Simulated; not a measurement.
# WSeS (model structure): what the settings do to the optical spectrum, part 2 of 2

Settings are changed, step by step, from a base run on WSeS (model structure). The structure is a model built here, which may or may not match a known phase.

DFT, PBE, plane-wave PAW, default files, scalar-relativistic, independent-particle optical response without local fields.

So far. Step 4 (Spin-orbit coupling): The static polarisability goes from 7.15 to 7.24 Å, the least direct gap goes from 1.70 to 1.43 eV, the onset goes from 1.70 to 1.43 eV and the strongest peak goes from 4.02 to 3.92 eV, at 7.7 times the base run's time. Step 5 (Line width, 0.3 eV): The static polarisability goes from 7.15 to 7.17 Å, the least direct gap stays at 1.70 eV, the onset stays at 1.70 eV and the strongest peak goes from 4.02 to 4.11 eV, at about the same cost.

### 7. Coarser mesh, 6×6×1

The spectrum is a sum over the zone, so the mesh is the first thing to converge.

File input.yaml:

```yaml
crystal:
  lattice:
    - [3.2522701324, 0.0, 0.0]
    - [1.6261350662, 2.8165485546, 0.0]
    - [0.0, 0.0, 30.2879174815]
  atoms:
    - { symbol: W, position: [0.3333333333, 0.3333333333, 0.3136624717] }
    - { symbol: Se, position: [0.0, 0.0, 0.3702151274] }
    - { symbol: S, position: [0.0, 0.0, 0.2629043999] }
  periodic: [true, true, false]
kpoints:
  mp_grid: { grid: [9, 9, 1] }
scf:
  occupations: { method: fixed }
hamiltonian:
  xc: pbe
  pseudopotentials: { kind: paw }
output:
  optics:
    e_range: [0, 15]
    de: 0.05
    sigma: 0.1
    nscf_kmesh: { grid: [6, 6, 1] }
    bands: { spectra_wanted_up_to: 15 }
```

Started as:

```console
dft run input.yaml --threads 4 --pin off --max-ram 8192MiB --backend cpu --events-out ev --progress --plain --runs-dir out
```

Numbers of over 12 decimals in the logs are rounded to 6 here.

The program printed:

```text
[...]
Crystal: 3 atoms, lattice volume = 277.443 Å³
Basis set: ecut = 420 eV, 5525 PW (Γ)
Bands: 22, of which v1, the nominal top of the filled ones, is band 18 counted from 1 (17 counted from 0)
[...]
k-points: 12 of 81 (time reversal used)
[...]
SCF 1 converged in 12 iterations: F = -16758.018215 eV  dr2 = 1.73e-12
[...]
SCF converged after 12 iterations
Free energy (F): -16758.018215 eV
[...]
Fermi energy:    -5.423929 eV
[...]
(head of the table of spectra)
# eps_inf(xx yy zz) = 3.965409 3.965409 2.564169
# eps_inf_bands = all
# eps_inf_summed_bands(xx yy zz) = 3.952889 3.952889 2.552745
# eps_inf_completed(xx yy zz) = 3.965409 3.965409 2.564169
# k_sum = mesh_cells
# eps2_relative_error = 0.0021
# eps_inf_relative_error = 0.0039
# f_sum_n_eff(xx yy zz) = 22.397410 22.397410 22.602897 of n_electrons = 36.000000
# f_sum_n_eff_momentum_only(xx yy zz) = 21.435020 21.435020 21.613146
# n_bands = 69
# n_bands_set_by = photon_energy
# valid_up_to_ev = 21.889841
# evaluated_top_ev = 99.600000
# all_electron_strengths = true
# band_completion = completed
# lanczos_steps = 7
# wanted_up_to_ev = 15.000000
# change_inside_cells = 0.0008 (estimated)
```

It took 12 s on 4 threads of AMD EPYC 7R13 (Zen 3), shared host; peak memory 1 GiB.

This step gave:

```
static polarisability along x                       : 7.147 Å
strongest absorbance peak                           : 4.020 eV
peak absorbance                                     : 20.58 %
bands summed                                        : 69
spectra valid up to                                 : 21.89 eV
program's estimate of the k-sum error in Im epsilon : 0.21 %
electrons in the f-sum                              : 22.40
```

The absorbance of the free sheet has structure finer than the step of the table below, so its rows give means over 0.5 eV, whole bins alone (the curve runs from 0 to 15 eV). Peaks (eV: height): base run 3.05: 20.4, 4.00: 20.6, 5.35: 17.9, 6.40: 18.9, 7.05: 18.1, 8.20: 11.2, 10.90: 14.9; coarser mesh, 6×6×1 3.05: 20.3, 4.00: 20.5, 5.35: 17.8, 6.40: 18.9, 7.05: 18.1, 8.20: 11.2, 10.90: 14.9.

The runs together. Table of absorbance of the free sheet by photon energy; means over each step:

| photon energy (eV) | base run (%) | coarser mesh, 6×6×1 (%) |
| --- | --- | --- |
| 1.0 | 0 | 0 |
| 1.5 | 0.555 | 0.556 |
| 2.0 | 4.24 | 4.24 |
| 2.5 | 11.8 | 11.8 |
| 3.0 | 17.3 | 17.3 |
| 3.5 | 14.8 | 14.8 |
| 4.0 | 18.5 | 18.4 |
| 4.5 | 16.5 | 16.5 |
| 5.0 | 13.8 | 13.8 |
| 5.5 | 16.6 | 16.6 |
| 6.0 | 15.0 | 15.0 |
| 6.5 | 16.3 | 16.3 |
| 7.0 | 14.9 | 14.9 |
| 7.5 | 8.64 | 8.64 |
| 8.0 | 10.5 | 10.5 |
| 8.5 | 9.12 | 9.13 |
| 9.0 | 9.97 | 9.96 |
| 9.5 | 11.5 | 11.5 |
| 10.0 | 12.2 | 12.2 |
| 10.5 | 13.2 | 13.2 |
| 11.0 | 13.8 | 13.8 |
| 11.5 | 11.7 | 11.7 |
| 12.0 | 10.5 | 10.5 |
| 12.5 | 10.8 | 10.8 |
| 13.0 | 9.41 | 9.41 |
| 13.5 | 7.84 | 7.84 |
| 14.0 | 7.86 | 7.85 |
| 14.5 | 7.33 | 7.33 |

The static polarisability stays at 7.15 Å, the least direct gap stays at 1.70 eV, the onset stays at 1.70 eV and the strongest peak stays at 4.02 eV, in 29 % of the base run's time.

### 8. Functional PBEsol

The cell stays as it is, so only the potential changes with the functional.

This step: DFT, PBEsol, plane-wave PAW, default files, scalar-relativistic, independent-particle optical response without local fields.

input.yaml: that of step 7 with these lines changed.

```diff
@@ -15,3 +15,3 @@
 hamiltonian:
-  xc: pbe
+  xc: pbesol
   pseudopotentials: { kind: paw }
@@ -22,3 +22,3 @@
     sigma: 0.1
-    nscf_kmesh: { grid: [6, 6, 1] }
+    nscf_kmesh: { grid: [18, 18, 1] }
     bands: { spectra_wanted_up_to: 15 }
```

The program printed:

```text
[...]
Crystal: 3 atoms, lattice volume = 277.443 Å³
Basis set: ecut = 420 eV, 5525 PW (Γ)
Bands: 22, of which v1, the nominal top of the filled ones, is band 18 counted from 1 (17 counted from 0)
[...]
k-points: 12 of 81 (time reversal used)
[...]
SCF 1 converged in 13 iterations: F = -16567.835432 eV  dr2 = 5.95e-12
[...]
SCF converged after 13 iterations
Free energy (F): -16567.835432 eV
[...]
Fermi energy:    -5.483248 eV
[...]
(head of the table of spectra)
# eps_inf(xx yy zz) = 3.996192 3.996192 2.570882
# eps_inf_bands = all
# eps_inf_summed_bands(xx yy zz) = 3.983707 3.983707 2.559418
# eps_inf_completed(xx yy zz) = 3.996192 3.996192 2.570882
# k_sum = mesh_cells
# eps2_relative_error = 0.0010
# eps_inf_relative_error = 0.0038
# f_sum_n_eff(xx yy zz) = 22.399542 22.399542 22.608185 of n_electrons = 36.000000
# f_sum_n_eff_momentum_only(xx yy zz) = 21.455935 21.455935 21.630371
# n_bands = 69
# n_bands_set_by = photon_energy
# valid_up_to_ev = 21.925160
# evaluated_top_ev = 99.400000
# all_electron_strengths = true
# band_completion = completed
# lanczos_steps = 7
# wanted_up_to_ev = 15.000000
# change_inside_cells = 0.0003 (estimated)
```

It took 43 s on 4 threads; peak memory 1.5 GiB.

This step gave:

* static polarisability along x: 7.222 Å
* onset (0.5 % absorbance, or the direct gap if higher): 1.690 eV
* strongest absorbance peak: 3.065 eV
* peak absorbance: 20.54 %
* least direct gap on the mesh: 1.690 eV
* spectra valid up to: 21.93 eV
* program's estimate of the k-sum error in Im epsilon: 0.1 %

The absorbance of the free sheet has structure finer than the step of the table below, so its rows give means over 0.5 eV, whole bins alone (the curve runs from 0 to 15 eV). Peaks (eV: height): base run 3.05: 20.4, 4.00: 20.6, 5.35: 17.9, 6.40: 18.9, 7.05: 18.1, 8.20: 11.2, 10.90: 14.9; functional PBEsol 3.05: 20.4, 4.00: 20.5, 5.30: 18.3, 6.40: 18.9, 7.00: 18.0, 8.25: 11.5, 10.85: 15.2.

The runs together. The absorbance of the free sheet by photon energy; means over each step:

| photon energy (eV) | base run (%) | functional PBEsol (%) |
| --- | --- | --- |
| 1.0 | 0 | 0 |
| 1.5 | 0.555 | 0.606 |
| 2.0 | 4.24 | 4.23 |
| 2.5 | 11.8 | 11.8 |
| 3.0 | 17.3 | 17.5 |
| 3.5 | 14.8 | 15.3 |
| 4.0 | 18.5 | 18.7 |
| 4.5 | 16.5 | 16.5 |
| 5.0 | 13.8 | 14.1 |
| 5.5 | 16.6 | 16.7 |
| 6.0 | 15.0 | 15.0 |
| 6.5 | 16.3 | 16.4 |
| 7.0 | 14.9 | 14.7 |
| 7.5 | 8.64 | 8.83 |
| 8.0 | 10.5 | 10.7 |
| 8.5 | 9.12 | 9.37 |
| 9.0 | 9.97 | 10.1 |
| 9.5 | 11.5 | 11.7 |
| 10.0 | 12.2 | 12.1 |
| 10.5 | 13.2 | 13.5 |
| 11.0 | 13.8 | 13.6 |
| 11.5 | 11.7 | 11.4 |
| 12.0 | 10.5 | 10.2 |
| 12.5 | 10.8 | 10.7 |
| 13.0 | 9.41 | 9.17 |
| 13.5 | 7.84 | 7.62 |
| 14.0 | 7.86 | 7.72 |
| 14.5 | 7.33 | 7.06 |

The static polarisability goes from 7.15 to 7.22 Å, the least direct gap goes from 1.70 to 1.69 eV, the onset goes from 1.70 to 1.69 eV and the strongest peak goes from 4.02 to 3.07 eV, at about the same cost.

### 9. Cost and result

Missteps, static runs and runs along another axis are left out of this table.

Times are for 4 threads of AMD EPYC 7R13 (Zen 3), shared host. The series side by side:

| no. | run | strongest absorbance peak (eV) | onset (0.5 % absorbance, or the direct gap if higher) (eV) | static polarisability along x (Å) | time | memory (GiB) |
| --- | --- | --- | --- | --- | --- | --- |
| 1 | spectrum | 4.019 | 1.698 | 7.147 | 42 s | 1.5 |
| 2 | spin-orbit coupling | 3.920 | 1.429 | 7.240 | 5.4 min | 3.1 |
| 3 | line width, 0.3 eV | 4.115 | 1.698 | 7.174 | 39 s | 1.4 |
| 4 | coarser mesh, 6×6×1 | 4.020 | 1.698 | 7.147 | 12 s | 1.0 |
| 5 | functional PBEsol | 3.065 | 1.690 | 7.222 | 43 s | 1.5 |

### 10. Results

```yaml
static_polarisability_along_x: 7.15 Å
onset_0p5_absorbance_or_the_direct_gap_if_higher: 1.70 eV
strongest_absorbance_peak: 4.02 eV
peak_absorbance: 20.6 %
```

In words: The static polarisability, missteps apart, moves most in “spin-orbit coupling” (+1 %) and “functional PBEsol” (+1 %). It changes by under 1 % in “line width, 0.3 eV” and “coarser mesh, 6×6×1”. Lines 0.1 eV wide carry a tail of absorption under the direct gap, past the threshold already at 1.61 eV. Excitons and phonon-assisted transitions are missing, and so are local fields; PBE gaps are as a rule too small, which pulls the onset down and the polarisability up. In the base run ε includes the program's bounded estimate of what the bands above those summed add. Spin-orbit coupling is left out of the base run although heavy atoms are present. In the base run the cell is 30.3 Å high, and the in-plane polarisability is (ε − 1) times that height over 4π; a run in another cell uses its own height.

[Logs are printed without paths, hosts, clocks, repeated set-up lines and the standing remarks that a program may print on its own settings, such as how far it seeks lower states.]

[Hosts, paths, dates, database ids (printed as entryN), source tags and the programs' standing remarks are cut or masked in the printed files.]
